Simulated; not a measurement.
# Predicting a coupling of CoPd3 from a short series in isotropic strain

One exchange coupling of CoPd3 was computed for several values of isotropic strain. Fit a simple law to all rows but one, and predict the row left out.

Main program and level: unnamed code; PBEsol; plane-wave spin-polarised DFT, collinear, PAW, exchange couplings from one run's states; PAW set soft_1.

## 1. Set-up

It takes space group Pm-3m (No. 221, cubic). The conventional cell has a = 3.850 Å, b = 3.850 Å, c = 3.850 Å, α = 90.00°, β = 90.00°, γ = 90.00°. Co has 12 Pd at 2.72 Å nearest. Nearest to Pd lie 4 Co at 2.72 Å and 8 Pd at 2.72 Å. Farther neighbours are not listed.

## 2. The reference run

File input.yaml:

```yaml
crystal:
  lattice:
    - [3.85037485, 0.0, 0.0]
    - [0.0, 3.85037485, 0.0]
    - [0.0, 0.0, 3.85037485]
  atoms:
    - { symbol: Co, position: [0.0, 0.0, 0.0], spin: 2.1 }
    - { symbol: Pd, position: [0.0, 0.5, 0.5] }
    - { symbol: Pd, position: [0.5, 0.0, 0.5] }
    - { symbol: Pd, position: [0.5, 0.5, 0.0] }
magnetization:
  spin_polarized: true
kpoints:
  mp_grid: { grid: [10, 10, 10] }
  band_path:
    path:
      - [0.0, 0.0, 0.0]
      - [0.0, 0.5, 0.0]
      - [0.5, 0.5, 0.0]
      - [0.0, 0.0, 0.0]
      - [0.5, 0.5, 0.5]
      - [0.0, 0.5, 0.0]
      - [0.5, 0.5, 0.5]
    npoints: 11
hamiltonian:
  xc: pbesol
  pseudopotentials: { kind: paw, paw: { folder: soft_1 }, xc_functional: pbe }
scf:
  occupations: { method: fermi_dirac, width: 0.1 }
  lower_state_search: "off"
output:
  write_bands: true
  eigenstates:
    nscf_kmesh: { grid: [10, 10, 10] }
    top_band: c72
    exchange_couplings: { magnetic: [{ species: Co }] }
checkpoint:
  read: ground.run
```

The run is started by

```console
dft run input.yaml --threads 4 --pin off --max-ram 8192MiB --backend cpu --events-out ev --progress --plain --runs-dir out
```

Numbers of over 12 decimals in the logs are rounded to 6 here.

Log:

```text
[...]
k-point 0 ↑: bands = [... 32 lower, 17.9848, 18.4315, 18.7794, 18.7794, 18.7794, 21.4118, 21.4118, 21.4118, ... 4 higher]
  k-point 1 ↑: bands = [... 32 lower, 17.9571, 18.3547, 18.5116, 18.5116, 18.7796, 20.8419, 21.8658, 21.8658, ... 4 higher]
  k-point 2 ↑: bands = [... 32 lower, 17.9220, 18.0624, 18.0624, 18.1552, 18.7802, 19.5962, 22.8686, 22.8686, ... 4 higher]
  k-point 55 ↓: bands = [... 32 lower, 19.0102, 19.0102, 19.1917, 19.1917, 19.1917, 19.2016, 19.2016, 19.4977, ... 4 higher]
[key lines of the parts left out:]
SCF converged after 2 iterations
Magnetization: 2.9939 μB (36.9970 up, 34.0030 down)
Free energy (F): -25812.924804 eV
Fermi energy:    18.724529 eV
```

The job ended after 4.3 min (4 threads of Arm Neoverse V1, shared host; peak memory 2.3 GiB; 17 min of CPU time).

The state is ferromagnetic, the couplings are taken by the formula for constrained moments, and E = −Σ J_ij e_i·e_j over ordered pairs of unit vectors. The series follows the Co–Co pairs at 3.85 Å that are the strongest in this run. The other runs scale the cell and the atoms with it by 1 + ε, without relaxing, and converge the same order anew.

## 3. The series

| strain ε (%) | J (meV) | mean-field temperature (K) | largest moment (μB) | cheapest rotation on the mesh | gap |
| --- | --- | --- | --- | --- | --- |
| -4 | 3.523 | 464 | 1.92 | not negative | none |
| -2 | 3.32 | 438 | 2.02 | not negative | none |
| -1 | 3.258 | 427 | 2.06 | not negative | none |
| 0 | 3.208 | 416 | 2.09 | not negative | none |
| +1 | 3.165 | 404 | 2.13 | not negative | none |
| +2 | ? | ? | ? | ? | ? |
| +4 | 3.02 | 361 | 2.21 | not negative | none |

The cheapest rotation is the lowest energy of a small turn of the moments; a negative one marks a state that is not the lowest by its couplings. Wanted: J at strain ε = +2 %.

## 4. The fit

J is a net of several terms, and no law is assured; as a first guess try a power of the distance, |J| ∝ d^(−n), a straight line of ln|J| against ln(1 + ε): ln|J| = a + b ln(1 + ε), with n = −b.

| x = ln(1 + ε) | y = ln\|J\| | x − x̄ | y − ȳ | fit |
| --- | --- | --- | --- | --- |
| -0.04082 | 1.259 | -0.0372 | 0.0821 | 1.246 |
| -0.02020 | 1.200 | -0.0166 | 0.0227 | 1.208 |
| -0.01005 | 1.181 | -0.00640 | 0.00387 | 1.189 |
| 0 | 1.166 | 0.00365 | -0.0116 | 1.170 |
| 0.009950 | 1.152 | 0.0136 | -0.0251 | 1.152 |
| 0.03922 | 1.105 | 0.0429 | -0.0720 | 1.098 |

With x̄ = -0.003651 and ȳ = 1.177, least squares gives b = Σ(x − x̄)(y − ȳ)/Σ(x − x̄)² = -1.854 and a = ȳ − b x̄ = 1.170. At x = 0.01980 the line gives y = 1.134, so J = 3.11 meV.

## 5. Summary of results

| Quantity | Value |
| --- | --- |
| J predicted by the fit | 3.11 meV |
| J of the withheld run | 3.12 meV |
| mean-field temperature of the withheld run | 391 K |
| largest moment of the withheld run | 2.16 μB |
| its cheapest rotation and gap | not negative, none |

The fit predicts 3.11 meV, and the withheld run gave 3.12 meV: a miss of under 1 %. The line holds the rows used within 2 % of J. The mean exponent is n = 1.9; between neighbouring rows it runs from 1.4 to 2.9.

**Limits.** Computed site moments are counted inside spheres whose size follows the cell. Atoms were strained with the cell and not relaxed. Temperatures are mean-field values for classical spins, which lie above the model's own transition. Against total energies, these couplings put the other orders at 56 meV («antiferro q=(0,0,1/2) +−», self-consistent 39), 53 meV («antiferro q=(0,1/2,1/2) +−», self-consistent 51) and 68 meV («antiferro q=(1/2,1/2,1/2) +−», self-consistent 77) a magnetic atom above «ferro +» (free energies at a smearing of 0.1 eV; pairs out to 10.9 Å, the last 1 Å of which moves the sums by up to 1.0e-4 meV; q in fractions of the reciprocal vectors of the smallest cell). The cell is a computed entry of a database, at its computed volume; whether it is the phase that this substance takes at low temperature was not checked, so the results belong to this structure alone. Left out of this account: 1 Monte Carlo run that failed a check (kept pairs that miss the full mean field or do not join the spins in all directions, a cold end out of equilibrium, or a doubtful anisotropy). The self-consistent state leaves out spin–orbit coupling, though moments sit on 4d or 5d atoms. The program's own search for lower states was off in the run that this rests on.

[Logs and program files are shortened in this print: banners, set-up blocks, solver, clock and traceback lines can be left out without a mark of their own.]

[Logs are printed without paths, hosts, clocks, repeated set-up lines and the standing remarks that a program may print on its own settings, such as how far it seeks lower states.]

[Hosts, paths, dates, database ids (printed as entryN), source tags and the programs' standing remarks are cut or masked in the printed files.]

[Where a cell is said to come from a database of computed structures, the database is the Materials Project.]
